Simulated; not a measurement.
# Os (P6_3/mmc) as a conductor: channels at the Fermi level

Aim: how many channels does Os (P6_3/mmc) offer at the Fermi level, and how does that depend on direction?

Method: plane-wave DFT, PBE, PAW files; ballistic transport by layer matching (Landauer), zero bias.

Most raw output is cut from this account.

### Step 1. The structure

It takes space group P6_3/mmc (No. 194, hexagonal). Conventional cell: a = 2.734 Å, b = 2.734 Å, c = 4.320 Å, α = 90.00°, β = 90.00°, γ = 120.00°. Nearest to Os lie 12 Os at 2.68 to 2.73 Å.

### Step 2. The bulk crystal

A single point of the primitive cell comes first: the pressure and the density of states show where the cell and the Fermi level stand, and the states by energy give velocity sums over the whole Fermi surface.

Input file input.yaml:

```yaml
crystal:
  lattice:
    - [2.7341, 0.0, 0.0]
    - [-1.36705, 2.3678000565, 0.0]
    - [0.0, 0.0, 4.3197]
  atoms:
    - { symbol: Os, position: [0.3333333333, 0.6666666667, 0.25] }
    - { symbol: Os, position: [0.6666666667, 0.3333333333, 0.75] }
hamiltonian:
  xc: pbe
scf:
  occupations: { method: fermi_dirac, width: 0.1 }
kpoints:
  mp_grid: { grid: [17, 17, 10] }
output:
  states_by_energy: { minimum_broadening: 0.025 }
  dos: { projected: false, e_range: [-8, 6], de: 0.05 }
  forces: true
  stress: true
  write_potential: true
  write_density: true
  volumetric_format: npy
  elf: true
```

On the command line:

```
dft run input.yaml --threads 4 --pin off --max-ram 14336MiB --backend cpu --events-out ev --progress --plain --runs-dir out
```

Elapsed: 2.6 min, on 4 threads of Arm Neoverse V1, shared host; peak memory 1.3 GiB.

Numbers from this step:

```
free energy             : -22769.0984 eV
energy at zero smearing : -22769.0778 eV
Fermi energy            : 26.06 eV
pressure                : 8.837 GPa
```

The density of states has structure finer than the step of the table below, so its rows give means over 0.25 eV, whole bins alone (the curve runs from -8 to 1.85 eV). Peaks (eV: height): -6.550: 2.70, -5.500: 3.51, -4.800: 3.02, -3.650: 3.64, -2.750: 3.14, -2.150: 3.08.

Cut short of the highest computed levels, where the bands run out. Table of density of states by energy, zero at the Fermi level; means over each step:

```tsv
energy (eV)	density of states (states/eV a cell)
-7.75	1.04
-7.50	1.51
-7.25	1.57
-7.00	1.91
-6.75	2.01
-6.50	2.37
-6.25	1.82
-6.00	1.70
-5.75	1.20
-5.50	2.58
-5.25	1.55
-5.00	1.90
-4.75	2.87
-4.50	2.65
-4.25	1.30
-4.00	0.786
-3.75	2.29
-3.50	3.34
-3.25	2.65
-3.00	2.44
-2.75	3.01
-2.50	2.48
-2.25	2.70
-2.00	2.79
-1.75	2.23
-1.50	1.84
-1.25	1.48
-1.00	1.38
-0.75	1.32
-0.50	1.29
-0.25	1.23
0.00	1.18
0.25	1.18
0.50	1.26
0.75	1.41
1.00	1.40
1.25	1.97
1.50	2.14
```

ELF in the ac plane at fractional y = 0.333, with atoms of Os within 0.2 Å of it. It is the smooth field of the valence electrons, not physical close to the nuclei.

Ten even steps from '_' (0.24) to '@' (0.69):
```
..::::::::........::::..__..
__..::::..__..==**####**--..
__..::::__..++%%@@@@@@@@##--
....::::__::##@@@@####@@@@**
::..::::..--%%@@**::--%%@@##
::..::::..--%%@@**::--%%@@##
....::::__::##@@@@####@@@@**
__..::::__..++%%@@@@@@@@##--
__..::::..__..==**####**--..
..::::::::........::::..__..
::......::::::..________..::
..______..::--::::....::----
__________..::::::::::::::..
__........__....::::::::..__
..--====--..__....::::..____
::==++++==::____........____
::==++++==::____........____
..--====--..__....::::..____
__........__....::::::::..__
__________..::::::::::::::..
..______..::--::::....::----
::......::::::..________..::
```
Columns run along a (2.7 Å), rows up along c (4.3 Å). Atoms in or near the plane, at fractional coordinates: Os at (0.67, 0.75).

Electrostatic potential energy in the ac plane at fractional y = 0.333, with atoms of Os within 0.2 Å of it. With pseudopotentials it is smooth inside the atoms' cores, unlike the true potential.

Ten even steps from '0' (-35 eV) to '9' (26 eV):
```
99999987666678
99999865333457
89999753111235
78998631000024
68998520000013
68998520000013
78998631000024
89999753111235
99999865333457
99999987666678
99999999888899
99999999999999
98888999999999
87667899999998
75556789999998
65445689999997
65445689999997
75556789999998
87667899999998
98888999999999
99999999999999
99999999888899
```
Columns run along a (2.7 Å; values clipped at the 3rd and 97th percentile), rows up along c (4.3 Å). Atoms in or near the plane, at fractional coordinates: Os at (0.67, 0.75).

Valence density in the ac plane at fractional y = 0.333, with atoms of Os within 0.2 Å of it. It is the smooth field of the valence electrons, not physical close to the nuclei.

Ten even steps from '0' (0.3 e/Å³) to '9' (7.9 e/Å³):
```
00000000011000
00000001233210
00000014677531
00000136899852
10000147999963
10000147999963
00000136899852
00000014677531
00000001233210
00000000011000
00000000000000
00000000000000
00000000000000
00000000000000
01111000000000
01221000000000
01221000000000
01111000000000
00000000000000
00000000000000
00000000000000
00000000000000
```
Columns run along a (2.7 Å), rows up along c (4.3 Å). Atoms in or near the plane, at fractional coordinates: Os at (0.67, 0.75).

The pressure of 8.8 GPa shows that this functional would expand the cell, by an amount that the stiffness sets; the lattice is kept as given.

### Step 3. Current along the normal of (001)

The cell is set up so that its first two vectors span the (001) plane. A perfect crystal passes every channel, so the count of right-moving states at the Fermi level is the result. The mesh across the current, 34×34, is finer than the density's, because channels open and close sharply across the zone. Energies from -0.27 to 0.27 eV in steps of 0.036 eV cover the slope of the Fermi function at 300 K, so the program can form a conductance.

Input file input.yaml:

```yaml
crystal:
  lattice:
    - [2.7341, 0.0, 0.0]
    - [-1.36705, 2.3678000565, 0.0]
    - [0.0, 0.0, 4.3197]
  atoms:
    - { symbol: Os, position: [0.6666666667, 0.3333333333, 0.25] }
    - { symbol: Os, position: [0.3333333333, 0.6666666667, 0.75] }
hamiltonian:
  xc: pbe
scf:
  occupations: { method: fermi_dirac, width: 0.1 }
kpoints:
  mp_grid: { grid: [17, 17, 9] }
output:
  transmission:
    leads: [[0, 0]]
    kmesh: [34, 34]
    e_range: [-0.27, 0.27]
    de: 0.036
```

It took 18 s on 4 threads; peak memory 0.35 GiB.

Numbers from this step:

```yaml
free_energy: -22769.0993 eV
energy_at_zero_smearing: -22769.0793 eV
cell_area: 6.474 Å²
ballistic_conductance_of_the_lead: 1.42e15 S/m²
estimated_errors_of_the_lead_s_conductance: 0, 3.1, 0 % (band edges, k-mesh, distance from neutral)
lead_conductance_per_cell: 1.188 G₀
```

Per spin. The open channels, zone mean, lead by energy, zero at the Fermi level:

```tsv
energy (eV)	open channels, zone mean, lead
-0.270	1.27
-0.234	1.25
-0.198	1.23
-0.162	1.22
-0.126	1.21
-0.090	1.20
-0.054	1.20
-0.018	1.18
0.018	1.18
0.054	1.17
0.090	1.28
0.126	1.23
0.162	1.22
0.198	1.19
0.234	1.16
0.270	1.18
```

Open channels over k1 and k2. At -0.0180 eV from the Fermi level (the log's summary may quote the solved energy on the other side of it).

Ten even steps from '0' (0.00) to '9' (3.00), each cell a mean:
```
7993333322223333799333333333333333
3553333300000333355333333333333333
3333333300000013333333333333333333
3333332122222223132333333333333333
3311111344444444441311113333333333
3300003366666666666320000233333333
3300003366666666666653100013333333
3320003366666666666666420003333333
3333103366666666666666653103333333
5533332366666666666666666432333355
9973332366666666686666666652333399
7773333135666666666666666663133337
3333333303466666666666666663303333
3333333300135666666666666663300133
3333333300002466666666666663300003
3333333331000135666666666663300003
3333333333200013366666666663200003
3333333333333333131333333331133333
3333333333333333332310000002333333
3333333333333333333331000003333333
5333333333333333995333300003333399
9733333333333333999333333333333359
```
Columns: k1 (b1) from -0.5 to 0.471; rows upwards: k2 (b2) from -0.5 to 0.471.

K parallel (0, 0); listed up to 1.5 Å⁻¹. Table of Im kz of the slowest decaying states by energy, zero at the Fermi level:

```tsv
energy (eV)	decay 1 (Å⁻¹)	decay 2 (Å⁻¹)	decay 3 (Å⁻¹)	decay 4 (Å⁻¹)
-0.270	0.464	0.682	1.41	-
-0.234	0.465	0.686	1.40	-
-0.198	0.465	0.689	1.40	-
-0.162	0.466	0.693	1.40	-
-0.126	0.466	0.696	1.39	-
-0.090	0.466	0.700	1.39	-
-0.054	0.466	0.703	1.39	-
-0.018	0.466	0.707	1.38	-
0.018	0.0369	0.466	0.710	1.38
0.054	0.0552	0.466	0.714	1.38
0.090	0.0686	0.466	0.717	1.37
0.126	0.0796	0.465	0.720	1.37
0.162	0.0892	0.465	0.724	1.36
0.198	0.0977	0.464	0.727	1.36
0.234	0.105	0.463	0.730	1.36
0.270	0.113	0.462	0.734	1.35
```

The program's largest error estimate for it is 3.1 %, from the k-mesh.

By hand: G/A = G0 N/A = 7.748×10⁻⁵ S × 1.188 / 6.474×10⁻²⁰ m² = 1.42×10¹⁵ S/m², with N the thermal mean of the channels per spin.

### Step 4. Current along the normal of (100)

The cell is set up so that its first two vectors span the (100) plane. A perfect crystal passes every channel, so the count of right-moving states at the Fermi level is the result.

System of this step: Os. Symmetry: P6_3/mmc, No. 194, hexagonal system. Conventional cell: a = 2.734 Å, b = 2.734 Å, c = 4.320 Å, α = 90.00°, β = 90.00°, γ = 120.00°. Nearest to Os lie 12 Os at 2.68 to 2.73 Å. built on the (1 0 0) plane.

Input file input.yaml:

```yaml
crystal:
  lattice:
    - [2.7341, 0.0, 0.0]
    - [0.0, 4.3197, 0.0]
    - [0.0, 0.0, 4.735600113]
  atoms:
    - { symbol: Os, position: [0.5, 0.75, 0.1666666667] }
    - { symbol: Os, position: [0.0, 0.25, 0.3333333333] }
    - { symbol: Os, position: [0.0, 0.75, 0.6666666667] }
    - { symbol: Os, position: [0.5, 0.25, 0.8333333333] }
hamiltonian:
  xc: pbe
scf:
  occupations: { method: fermi_dirac, width: 0.1 }
kpoints:
  mp_grid: { grid: [14, 9, 9] }
output:
  transmission:
    leads: [[0, 0]]
    kmesh: [30, 20]
    e_range: [-0.27, 0.27]
    de: 0.036
```

Run time: 5.5 min. Hardware: 4 threads; peak memory 0.55 GiB; 12 min of CPU time.

This step gave:

* free energy: -45538.1982 eV
* energy at zero smearing: -45538.1571 eV
* Fermi energy: 26.04 eV
* cell area: 11.81 Å²
* ballistic conductance of the lead: 1.13e15 S/m²
* estimated errors of the lead's conductance: 0, 4.7, 0 % (band edges, k-mesh, distance from neutral)
* lead conductance per cell: 1.727 G₀

Per spin. The open channels, zone mean, lead by energy, zero at the Fermi level:

```tsv
energy (eV)	open channels, zone mean, lead
-0.270	1.68
-0.234	1.68
-0.198	1.71
-0.162	1.74
-0.126	1.76
-0.090	1.74
-0.054	1.72
-0.018	1.73
0.018	1.74
0.054	1.72
0.090	1.72
0.126	1.70
0.162	1.78
0.198	1.77
0.234	1.76
0.270	1.76
```

Open channels over k1 and k2. At -0.0180 eV from the Fermi level (the log's summary may quote the solved energy on the other side of it).

Ten even steps from '_' (0.00) to '@' (4.00):
```
++++++____________________::::::::::____________________++++
++++++__________________::::::::::::::__________________++++
@@@@@@++________::::::++++++@@@@@@++++++::::::________++@@@@
@@@@@@++++++__::++##########@@@@@@##########++::__++++++@@@@
++::::::::::::################@@################::::::::::::
____::::::::++##################################++::::::::__
____::::::::++##################################++::::::::__
____::::::::++##################################++::::::::__
____::::::++++##################################++++::::::__
____::::::++++################@@################++++::::::__
____::::::++++##################################++++::::::__
____::::::::++##################################++::::::::__
____::::::::++##################################++::::::::__
____::::::::++##################################++::::::::__
++::::::::::::################@@################::::::::::::
@@@@@@++++++__::++##########@@@@@@##########++::__++++++@@@@
@@@@@@++________::::::++++++@@@@@@++++++::::::________++@@@@
++++++__________________::::::::::::::__________________++++
++++++____________________::::::::::____________________++++
____________________________________________________________
```
Columns: k1 (b1) from -0.5 to 0.467; rows upwards: k2 (b2) from -0.5 to 0.45.

K parallel (0, 0); listed up to 1.5 Å⁻¹. Im kz of the slowest decaying states against energy, zero at the Fermi level:

```tsv
energy (eV)	decay 1 (Å⁻¹)	decay 2 (Å⁻¹)	decay 3 (Å⁻¹)	decay 4 (Å⁻¹)
-0.270	0.421	0.422	0.577	0.579
-0.234	0.424	0.424	0.579	0.586
-0.198	0.426	0.427	0.581	0.592
-0.162	0.427	0.430	0.583	0.599
-0.126	0.429	0.432	0.585	0.605
-0.090	0.430	0.435	0.587	0.611
-0.054	0.432	0.437	0.589	0.617
-0.018	0.433	0.440	0.591	0.623
0.018	0.0208	0.434	0.442	0.593
0.054	0.0350	0.434	0.445	0.595
0.090	0.0444	0.435	0.447	0.597
0.126	0.0517	0.435	0.449	0.599
0.162	0.0578	0.435	0.451	0.600
0.198	0.0629	0.435	0.454	0.602
0.234	0.0674	0.435	0.456	0.604
0.270	0.0713	0.435	0.458	0.605
```

The ballistic conductance of the lead is 1.1e15 S/m², 20 % under the 1.4e15 S/m² of the last finished run.

### Step 5. Current along the normal of (102)

The cell is set up so that its first two vectors span the (102) plane. A perfect crystal passes every channel, so the count of right-moving states at the Fermi level is the result.

This run holds the same structure in another cell (a 2.734 → 6.410 Å, b 4.320 → 2.734 Å, c 4.736 → 4.320 Å, β 90.0 → 47.6°).

Input file input.yaml:

```yaml
crystal:
  lattice:
    - [6.4098140784, 0.0, 0.0]
    - [0.0, 2.7341, 0.0]
    - [2.911130941, 0.0, 3.1914142216]
  atoms:
    - { symbol: Os, position: [0.6666666667, 0.0, 0.0833333333] }
    - { symbol: Os, position: [0.8333333333, 0.5, 0.4166666667] }
    - { symbol: Os, position: [0.1666666667, 0.5, 0.5833333333] }
    - { symbol: Os, position: [0.3333333333, 0.0, 0.9166666667] }
hamiltonian:
  xc: pbe
scf:
  occupations: { method: fermi_dirac, width: 0.1 }
kpoints:
  mp_grid: { grid: [9, 14, 12] }
output:
  transmission:
    leads: [[0, 0]]
    kmesh: [18, 30]
    e_range: [-0.27, 0.27]
    de: 0.036
```

The job ended after 11 min (4 threads; peak memory 0.84 GiB; 28 min of CPU time).

This step gave:

- free energy: -45538.1989 eV
- energy at zero smearing: -45538.1589 eV
- Fermi energy: 26.05 eV
- cell area: 17.53 Å²
- ballistic conductance of the lead: 1.47e15 S/m²
- estimated errors of the lead's conductance: 0, 2, 0 % (band edges, k-mesh, distance from neutral)
- lead conductance per cell: 3.315 G₀

Per spin. Table of open channels, zone mean, lead by energy, zero at the Fermi level:

```tsv
energy (eV)	open channels, zone mean, lead
-0.270	3.34
-0.234	3.33
-0.198	3.34
-0.162	3.34
-0.126	3.32
-0.090	3.30
-0.054	3.32
-0.018	3.30
0.018	3.34
0.054	3.32
0.090	3.31
0.126	3.30
0.162	3.34
0.198	3.36
0.234	3.39
0.270	3.35
```

Open channels over k1 and k2. At -0.0180 eV from the Fermi level (the log's summary may quote the solved energy on the other side of it).

Ten even steps from '_' (2.00) to '@' (7.47), each cell a mean:
```
________..------______------..______
____________..__......__..__________
__________________..________________
____________......__......__________
====..............................==
##++--..........................--++
##++==::......................::==++
##++++--......................--++++
####++++--::..............::--++++##
####******==..............==******##
@@%%%%####++--....--....--++####%%%%
####******==..............==******##
####++++==::..............::==++++##
##++++==::..................::==++++
##++==--......................--==++
##++--..........................--++
**==::..........................::==
__............__________............
__________________..________________
__________________..________________
__________::--::..__..::--::________
________--------______--------______
```
Columns: k1 (b1) from -0.5 to 0.444; rows upwards: k2 (b2) from -0.5 to 0.467.

K parallel (0, 0); listed up to 1.5 Å⁻¹. Table of Im kz of the slowest decaying states by energy, zero at the Fermi level:

```tsv
energy (eV)	decay 1 (Å⁻¹)	decay 2 (Å⁻¹)	decay 3 (Å⁻¹)	decay 4 (Å⁻¹)
-0.270	0.271	0.299	0.326	0.530
-0.234	0.277	0.296	0.323	0.529
-0.198	0.282	0.293	0.319	0.528
-0.162	0.288	0.290	0.314	0.527
-0.126	0.286	0.294	0.310	0.526
-0.090	0.282	0.300	0.305	0.524
-0.054	0.278	0.301	0.306	0.523
-0.018	0.273	0.296	0.311	0.521
0.018	0.0301	0.268	0.290	0.317
0.054	0.0448	0.263	0.285	0.322
0.090	0.0553	0.257	0.280	0.328
0.126	0.0637	0.251	0.274	0.333
0.162	0.0708	0.245	0.269	0.338
0.198	0.0770	0.238	0.263	0.344
0.234	0.0825	0.231	0.257	0.348
0.270	0.0873	0.223	0.251	0.353
```

The ballistic conductance of the lead is 1.5e15 S/m², 29 % over the 1.1e15 S/m² of the last finished run.

### Step 6. Figures of merit

This step: plane-wave DFT, PBE, PAW files; ballistic transport by layer matching (Landauer), zero bias; Drude sums at 300 K from the states by energy.

This step gave:

| Quantity | Value |
| --- | --- |
| neutral level | -0.01136 eV from the run's Fermi level |
| DOS at the Fermi level | 1.192 states/eV a cell |
| DOS at the Fermi level per atom | 0.5960 states/eV an atom |
| plasma energies | 8.022, 8.022, 9.434 eV |
| r.m.s. Fermi speed | 807137 m/s |
| resistivity × relaxation time, principal values | 5.50e-22, 7.60e-22, 7.60e-22 Ω m s |
| resistivity × relaxation time | 6.74e-22 Ω m s |

Conductivity over relaxation time, 300 K, Cartesian axes of the cell (S/(m s)):

```
1315270000000000065536                  -8210                      0
                 -8210 1315270000000000065536                      0
                     0                      0 1818809999999999934464
```

Table of density of states, thermal kernel of 300 K by energy, zero at the neutral level; read off at these points:

```tsv
energy (eV)	density of states, thermal kernel of 300 K (states/eV a cell)
-1.50	1.86
-1.40	1.63
-1.35	1.56
-1.25	1.52
-1.20	1.52
-1.10	1.49
-1.00	1.42
-0.95	1.40
-0.85	1.36
-0.75	1.32
-0.70	1.31
-0.60	1.28
-0.55	1.27
-0.45	1.25
-0.35	1.23
-0.30	1.23
-0.20	1.21
-0.10	1.20
-0.05	1.20
0.00	1.19
0.05	1.19
0.10	1.19
0.20	1.19
0.30	1.19
0.35	1.20
0.45	1.21
0.55	1.23
0.60	1.24
0.70	1.26
0.75	1.28
0.85	1.36
0.95	1.51
1.00	1.59
1.10	1.74
1.20	1.88
1.25	1.96
1.35	2.05
1.40	2.06
1.50	2.10
```

The squared plasma energy by chemical potential, zero at the neutral level:

```tsv
chemical potential (eV)	xx = yy (eV²)	zz (eV²)
-1.50	54.8	82.4
-1.40	53.1	83.1
-1.35	52.6	83.2
-1.25	52.6	83.1
-1.20	52.7	83.1
-1.10	53.3	84.3
-1.00	54.0	86.8
-0.95	54.3	87.5
-0.85	55.3	89.5
-0.75	56.4	93.6
-0.70	56.9	95.0
-0.60	57.5	95.0
-0.55	57.9	94.7
-0.45	58.7	93.8
-0.35	59.7	92.7
-0.30	60.2	92.2
-0.20	61.4	91.1
-0.10	62.8	90.0
-0.05	63.6	89.5
0.00	64.4	89.0
0.05	65.2	88.5
0.10	66.0	88.1
0.20	67.8	87.3
0.30	69.6	86.7
0.35	70.5	86.4
0.45	72.1	86.3
0.55	73.5	86.9
0.60	74.2	87.5
0.70	75.5	88.1
0.75	76.2	88.4
0.85	77.5	89.0
0.95	78.5	87.3
1.00	79.1	88.4
1.10	80.7	97.2
1.20	82.2	108
1.25	82.7	112
1.35	82.9	117
1.40	82.7	120
1.50	81.9	123
```

The last column is rho x lambda for a spherical Fermi surface alone. Sharvin, by row:

```tsv
run	G per area (S/m²)	0.75 / (G per area) (Ω m²)
hkl001	1.42e15	5.27e-16
hkl100	1.13e15	6.62e-16
hkl102	1.47e15	5.12e-16
```

(Continued in part 2 of 2.)

[Logs are printed without paths, hosts, clocks, repeated set-up lines and the standing remarks that a program may print on its own settings, such as how far it seeks lower states.]

[Hosts, paths, dates, database ids (printed as entryN), source tags and the programs' standing remarks are cut or masked in the printed files.]
